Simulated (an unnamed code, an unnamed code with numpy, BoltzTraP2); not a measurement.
# Strain and the band edges of MoS2, part 2 of 2

What does a small strain do to the gap and valleys of MoS2? The cell was relaxed beforehand at this level; its volume lies 1.1 % over that of the starting entry.

unnamed code; DFT PBEsol, scalar-relativistic, plane waves, PAW.

So far. Step 5 (Strained cell: uniform, -0.5 %): The pressure is 1.04 GPa.

## 9. Strained cell: along z, -0.5 %

The opposite sign, so that central differences cancel the even orders.

Input file input.yaml:

```yaml
crystal:
  lattice:
    - [1.5715565282, 0.9073384143, 6.2504263608]
    - [-1.5715565282, 0.9073384143, 6.2504263608]
    - [0.0, -1.8146773395, 6.2504262874]
  atoms:
    - { symbol: Mo, position: [1.0001015366, 0.0001015366, 0.0001015366] }
    - { symbol: S, position: [0.2507718236, 0.2507718236, 0.2507718236] }
    - { symbol: S, position: [0.4161266398, 0.4161266398, 0.4161266398] }
kpoints:
  mp_grid: { grid: [9, 9, 9] }
hamiltonian:
  xc: pbesol
scf:
  occupations: { method: gaussian, width: 0.01 }
  n_extra_bands: 6
output:
  forces: true
  stress: true
  eigenvalues: true
  eigenstates:
    kpoints:
      - [0.0, -0.180064107, 0.180064107]
      - [-0.180064107, 0.0, 0.180064107]
      - [-0.180064107, 0.180064107, 0.0]
      - [-0.164939707, 0.5, 0.164939707]
      - [-0.164939707, 0.164939707, 0.5]
      - [0.5, -0.164939707, 0.164939707]
      - [0.5, 0.5, 0.5]
  write_potential: true
  volumetric_format: npy
relax:
  adjacent_minimum: "off"
  f_tol: 0.002
  max_steps: 30
```

Run with:

```sh
dft run input.yaml --threads 2 --pin off --max-ram 5120MiB --backend cpu --events-out ev --progress --plain --runs-dir out
```

Numbers of over 12 decimals in the logs are rounded to 6 here.

What it wrote:

```text
[...]
Crystal: 3 atoms, lattice volume = 53.476 Å³
Basis set: ecut = 420 eV, 1029 PW (Γ), FFT grids on a1−a2, a2, −a2+a3, exchange–correlation on 48×90×48 points (8 copies of the dense FFT grid, shifted against one another)
Bands: 19, of which v1, the nominal top of the filled ones, is band 13 counted from 1 (12 counted from 0)
Symmetry: 6 space group operations
[...]
k-point 84: bands = [... 9 lower, 7.7096, 8.3911, 8.7891, 10.4628, 12.8149, 13.0279, 13.0313, 13.3860, ... 2 higher]
--- Relaxed structure (4 steps of the walk, 4 accepted, 0 SCFs on fresh bases) ---
  F+E_penalty+E_count = -6670.16780519 eV   max|allowed force component| = 1.941e-4 eV/Å
  atoms:
    - { symbol: Mo, position: [1.000100, 0.000100406, 0.000100406] }
    - { symbol: S, position: [0.250367, 0.250367, 0.250367] }
    - { symbol: S, position: [0.416533, 0.416533, 0.416533] }
[key lines of the parts left out:]
SCF converged after 4 iterations
Free energy (F): -6670.167805 eV
Fermi energy:    11.304002 eV
P = ⅓ Tr σ = 0.0577 GPa (0.577 kbar)
```

Elapsed: 16 s, on 2 threads of Intel Xeon Platinum 8375C at 2.90GHz (Ice Lake), shared host; peak memory 0.46 GiB; 31 s of CPU time.

From the run's Fermi level; bands 1 to 13 are filled. Levels at the listed points:

| k1 | k2 | k3 | band 11 (eV) | band 12 (eV) | band 13 (eV) | band 14 (eV) | band 15 (eV) | band 16 (eV) |
| --- | --- | --- | --- | --- | --- | --- | --- | --- |
| 0 | -0.1801 | 0.1801 | -3.2 | -2.093 | -1.957 | 0.437 | 1.435 | 1.906 |
| -0.1801 | 0 | 0.1801 | -3.2 | -2.093 | -1.957 | 0.437 | 1.435 | 1.906 |
| -0.1801 | 0.1801 | 0 | -3.2 | -2.093 | -1.957 | 0.437 | 1.435 | 1.906 |
| -0.1649 | 0.5 | 0.1649 | -4.127 | -3.338 | -1.166 | 0.6296 | 1.786 | 2.56 |
| -0.1649 | 0.1649 | 0.5 | -4.127 | -3.338 | -1.166 | 0.6296 | 1.786 | 2.56 |
| 0.5 | -0.1649 | 0.1649 | -4.127 | -3.338 | -1.166 | 0.6296 | 1.786 | 2.56 |
| 0.5 | 0.5 | 0.5 | -2.621 | -2.621 | -0.5232 | 1.754 | 1.754 | 1.937 |

The relaxation ends 0.4 meV an atom lower, with a largest force component of 1.9e-4 eV/Å.

## 10. Deformation potentials

Levels of different cells share no zero. Differences between bands need none; single edges are taken against a deep semicore band.

This step: DFT PBEsol, scalar-relativistic, plane waves, PAW (unnamed code with numpy post-processing).

This step gave:

```
modulus for uniform scaling (Voigt)     : 67.1 GPa
conduction volume potential             : 3.519 eV, from the deepest semicore band
valence volume potential                : 2.296 eV, from the deepest semicore band
longitudinal constants                  : 225.1, 225.1, 17.7 GPa, along x, y and z of the run's Cartesian frame, ions relaxed
effective acoustic potentials           : 3.43, 4.92 eV, electrons and holes, as the scattering model takes them: the volume part, with a shear part where a uniaxial potential or b and d were obtained; below cubic symmetry the r.m.s. over the strain directions that were run, each counted once
bulk modulus                            : 16.9 GPa
volume deformation potential of the gap : 1.223 eV, dE_gap/dlnV
pressure coefficient of the gap         : -289.7 meV/GPa
```

Central differences at +-0.005; hydro per unit volume strain; mean over a degenerate set; potential at the nuclei: smooth potential under a Gaussian of 0.2 Å, mean over atoms; neither reference gives absolute potentials. Deformation, by row:

| strain | band | point | kx (Å⁻¹) | ky (Å⁻¹) | kz (Å⁻¹) | dE/d(strain), from the electrostatic potential at the nuclei (eV) | the same from the deepest semicore band (eV) | lowest branch less the mean (eV) | highest branch less the mean (eV) |
| --- | --- | --- | --- | --- | --- | --- | --- | --- | --- |
| hydro | conduction | (0,0.18,-0.18) | 0.36 | -0.623 | 0 | - | 3.519 | - | - |
| hydro | conduction | (0.16,-0.5,-0.16) | -1.329 | 0.006 | 0.167 | - | -3.335 | - | - |
| hydro | valence | T | 0 | 0 | -0.5 | - | 2.296 | - | - |
| xx | conduction | (0,0.18,-0.18) | 0.36 | -0.623 | 0 | - | 4.518 | - | - |
| xx | conduction | (0,0.18,-0.18) | -0.72 | 0 | 0 | - | 5.09 | - | - |
| xx | conduction | (0.16,-0.5,-0.16) | -1.329 | 0.006 | 0.167 | - | -5.128 | - | - |
| xx | conduction | (0.16,-0.5,-0.16) | -0.659 | 1.154 | -0.167 | - | -5.111 | - | - |
| xx | valence | T | 0 | 0 | -0.5 | - | 5.55 | - | - |
| zz | conduction | (0,0.18,-0.18) | 0.36 | -0.623 | 0 | - | 1.162 | - | - |
| zz | conduction | (0.16,-0.5,-0.16) | -1.329 | 0.006 | 0.167 | - | 0.213 | - | - |
| zz | valence | T | 0 | 0 | -0.5 | - | -4.191 | - | - |

One per cent more volume, by uniform scaling, moves the gap of 0.99 eV by +12 meV.

## 11. Results

| Item | Value |
| --- | --- |
| modulus for uniform scaling (Voigt) | 67.1 GPa |
| conduction volume potential | 3.519 eV, from the deepest semicore band |
| valence volume potential | 2.296 eV, from the deepest semicore band |
| longitudinal constants | 225.1, 225.1, 17.7 GPa, along x, y and z of the run's Cartesian frame, ions relaxed |
| effective acoustic potentials | 3.43, 4.92 eV, electrons and holes, as the scattering model takes them: the volume part, with a shear part where a uniaxial potential or b and d were obtained; below cubic symmetry the r.m.s. over the strain directions that were run, each counted once |
| bulk modulus | 16.9 GPa |
| volume deformation potential of the gap | 1.223 eV, dE_gap/dlnV |
| pressure coefficient of the gap | -289.7 meV/GPa |

**Reading.** The gap changes by 1.22 eV per unit of uniform volume strain, and by -290 meV per GPa of hydrostatic pressure. Uniform shrinking of the cell narrows the gap. Pressure strains the axes unevenly, the soft one most, so the pressure coefficient follows from the strain along each axis and is not the volume potential over the bulk modulus. Differences between bands need no reference. Shifts of a single edge depend on the reference, and the one used here is not absolute. Spin–orbit coupling is left out, which can shift and split bands of the heavier elements. If the crystal is layered, the relaxed spacing and all that follows from it lack the dispersion forces that bind the layers. Below cubic symmetry pressure strains the axes unequally, so the pressure coefficient is built from the potentials along the axes and differs from −a/B.

[Launcher and loader lines and one remark on files are left out of these logs.]

[Logs are printed without paths, hosts, clocks, repeated set-up lines and the standing remarks that a program may print on its own settings, such as how far it seeks lower states.]

[Hosts, paths, dates, database ids (printed as entryN), source tags and the programs' standing remarks are cut or masked in the printed files.]
